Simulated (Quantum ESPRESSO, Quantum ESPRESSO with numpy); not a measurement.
# GaP under biaxial strain, [111] free, part 4 of 4

How do the gap, the valleys and the masses of GaP change in a film strained to its substrate, grown along [111]? The cell was relaxed beforehand at this level; its volume lies 1.1 % under that of the starting entry.

Quantum ESPRESSO 7.5; DFT PBEsol, scalar-relativistic, plane waves, GBRV ultrasoft pseudopotentials.

So far, gap (eV): step 4 (band edges, strain +0 %) 1.45; step 12 (strain 0.01) 1.35; step 14 (strain -0.015) 1.31; step 16 (strain 0.015) 1.23; step 18 (strain -0.02) 1.24.

## (20) Band edges, strain +2 %

bands.in

```
 &control
  verbosity = 'high'
    calculation='bands',
    prefix='x',
    outdir='./tmp',
    pseudo_dir='./pseudo',
 /
 &system
  nbnd = 20
    ibrav=0,
    nat=2,
    ntyp=2,
    ecutwfc=45.0,
    ecutrho=270.0,
    occupations='smearing',
    smearing='gaussian',
    degauss=0.001,
 /
 &electrons
  diago_full_acc = .true.
  diago_thr_init = 1.0d-9
    conv_thr=1.0d-10,
    mixing_beta=0.7,
    electron_maxstep=100,
 /
 ATOMIC_SPECIES
 Ga     69.7230  Ga.upf
 P      30.9738  P.upf
CELL_PARAMETERS angstrom
    -0.052734175    2.716436870    2.716436870
     2.716436870   -0.052734175    2.716436870
     2.716436870    2.716436870   -0.052734175
ATOMIC_POSITIONS crystal
 Ga     0.001328384   0.001328384   0.001328384
 P      0.748671616   0.748671616   0.748671616
K_POINTS crystal
 212
   0.001590940 -0.445400085 -0.445400085 1
   0.001255224 -0.428106711 -0.428106711 1
   0.018884314 -0.445735801 -0.428106711 1
   0.018884314 -0.428106711 -0.445735801 1
   0.013581815 -0.433409210 -0.420943561 1
  -0.010874709 -0.432934436 -0.445400085 1
   0.013581815 -0.420943561 -0.433409210 1
  -0.010874709 -0.445400085 -0.432934436 1
      [... 204 more points cut here ...]
```

On the command line:

```
$ OMP_NUM_THREADS=1 mpirun -n 3 pw.x -nk 3 -in bands.in > bands.out
```

Log:

```text
[banner, memory and clock lines left out]
Program PWSCF v.7.5

     Atomic positions and unit cell read from directory:
     ./tmp/x.save/

     Message from routine setup:
     using ibrav=0 with symmetry is DISCOURAGED, use correct ibrav instead

     G-vector sticks info

     bravais-lattice index     =            0
     lattice parameter (alat)  =       7.2603  a.u.
     unit-cell volume          =     278.4131 (a.u.)^3
     number of atoms/cell      =            2
     number of atomic types    =            2
     number of electrons       =        24.00
[...]
17.8369  19.3977  20.8806  20.9073

          k =-0.6251 0.0195-0.0049 (  1416 PWs)   bands (ev):

[...]
18.0099  19.4446  20.5122  20.6255

          k =-0.6251-0.0049 0.0195 (  1416 PWs)   bands (ev):

[...]
18.0099  19.4446  20.5122  20.6255

     [... levels at further points cut ...]
          k = 0.0106-0.0106-0.0106 (  1423 PWs)   bands (ev):

   -86.4509 -86.4508 -86.4499  -7.0839  -7.0819  -7.0817  -6.9866  -6.9866
    -4.9915   7.2783   7.3167   7.5113   8.9736  11.1125  11.1132  11.4866
    15.9061  17.0443  17.0468  19.5766

     XML data file, pseudopotentials, collected wavefunctions
```

The job ended after 23 s (3 MPI ranks of Intel Xeon at 2.80GHz (Skylake/Cascade Lake), shared host; peak memory 0.13 GiB; 67 s of CPU time).

Principal masses from central differences at 0.008 and 0.03 1/Å; none where several bands meet, where no mass tensor could be fitted or where the gap at the point is too small for a parabola; 0.04 and 0.08 1/Å away from Γ, extrapolated to zero step, since the plane-wave count jumps with k. Band extrema:

```
      band            point      k1       k2       k3  valleys in the zone  degeneracy  E - E_VBM (eV)  direct gap there (eV)  m1 (m_e)  m2 (m_e)  m3 (m_e)  DOS mass of one valley (m_e)  conductivity mass (m_e)  non-parabolicity (1/eV)
conduction  (0,-0.45,-0.45)  0.0016  -0.4454  -0.4454                    6           1           1.323                  3.933     0.161     0.437      1.85                         0.507                    0.332                        -
conduction    (0.5,0.5,0.5)     0.5      0.5      0.5                    1           1           1.113                   2.48     0.127     0.127       1.7                         0.301                    0.183                        -
conduction        (0,0,0.5)       0        0      0.5                    3           1           1.484                  2.611     0.127     0.136      1.82                         0.316                     0.19                        -
   valence                Γ       0        0        0                    1           1               0                  1.419     0.081     0.821     0.821                         0.379                    0.203                        6
```

The gap is 1.113 eV, -334 meV against the first member of the series.

## (21) The series

This step: DFT PBEsol, scalar-relativistic, plane waves, GBRV ultrasoft pseudopotentials (Quantum ESPRESSO with numpy post-processing).

In-plane strain imposed, axis 111 free. Series, by row:

```
imposed strain  strain of the first free axis  strain of the second free axis  pressure (GPa)  volume (Å³/atom)  gap (eV)  VBM              CBM  electron conductivity mass (m_e)  hole conductivity mass (m_e)  next valence level below the top (eV)  next conduction valley above the bottom (eV)
         -0.02                        0.00961                               -            2.83              19.4     1.244    Γ  (0,-0.46,-0.46)                             0.334                         0.449                                      -                                        0.2655
        -0.015                         0.0071                               -            2.08             19.55     1.309    Γ  (0,-0.44,-0.44)                              0.32                         0.462                                      -                                        0.2321
         -0.01                        0.00464                               -            1.36              19.7     1.364    Γ  (0,-0.44,-0.44)                             0.311                         0.483                                      -                                        0.2058
        -0.005                        0.00225                               -            0.66             19.86     1.409    Γ  (0,-0.43,-0.43)                             0.307                         0.513                                 0.0605                                        0.1855
             0                       -1.50e-4                               -               0             20.01     1.446    Γ    (0,0.43,0.43)                             0.305                          0.56                                      -                                        0.1693
         0.005                       -0.00243                               -           -0.66             20.16     1.419    Γ  (0,-0.43,-0.43)                             0.308                             -                                 0.0574                                        0.0621
          0.01                       -0.00464                               -           -1.29             20.32     1.354    Γ    (0.5,0.5,0.5)                             0.187                         0.206                                 0.1083                                        0.0364
         0.015                       -0.00693                               -           -1.89             20.47      1.23    Γ    (0.5,0.5,0.5)                             0.185                         0.204                                      -                                        0.1276
          0.02                       -0.00914                               -           -2.46             20.63     1.113    Γ    (0.5,0.5,0.5)                             0.183                         0.203                                      -                                         0.211
```

## (22) Results

```json
{
 "strain -2 %": "gap 1.244 eV, electron conductivity mass 0.334 mₑ",
 "strain -1.5 %": "gap 1.309 eV, electron conductivity mass 0.32 mₑ",
 "strain -1 %": "gap 1.364 eV, electron conductivity mass 0.311 mₑ",
 "strain -0.5 %": "gap 1.409 eV, electron conductivity mass 0.307 mₑ",
 "strain +0 %": "gap 1.446 eV, electron conductivity mass 0.305 mₑ",
 "strain +0.5 %": "gap 1.419 eV, electron conductivity mass 0.308 mₑ",
 "strain +1 %": "gap 1.354 eV, electron conductivity mass 0.187 mₑ",
 "strain +1.5 %": "gap 1.230 eV, electron conductivity mass 0.185 mₑ",
 "strain +2 %": "gap 1.113 eV, electron conductivity mass 0.183 mₑ"
}
```

**Reading.** Under compression the gap changes by -101 meV for each per cent of compression (line through 5 points, worst residual 10 meV). Under tension another conduction valley becomes the lowest between +0.5 and +1 %. At small strain the free axis responds with -0.47 times the imposed strain. The strain splits the valence top: the next level lies 60 meV below it at -0.5 % and 108 meV below it at +1 %. Without spin–orbit coupling, spacings that are not well above its splitting, and the hole masses, are not those of the real crystal. The structure type is kept, and no dislocations or phase changes relieve the strain. The electron mass in the table averages three directions; which valleys are lowest decides the masses in and across the plane. Masses in the series are curvatures where the edge is a single band and thermal averages where it is degenerate or crowded, so they are not all alike in kind. Semilocal functionals usually give gaps that are too small, and light masses that are too light along with them. Spin–orbit coupling is left out, which can shift and split bands of the heavier elements.

[Launcher and loader lines and one remark on files are left out of these logs.]

[Logs are printed without paths, hosts, clocks, repeated set-up lines and the standing remarks that a program may print on its own settings, such as how far it seeks lower states.]

[Hosts, paths, dates, database ids (printed as entryN), source tags and the programs' standing remarks are cut or masked in the printed files.]
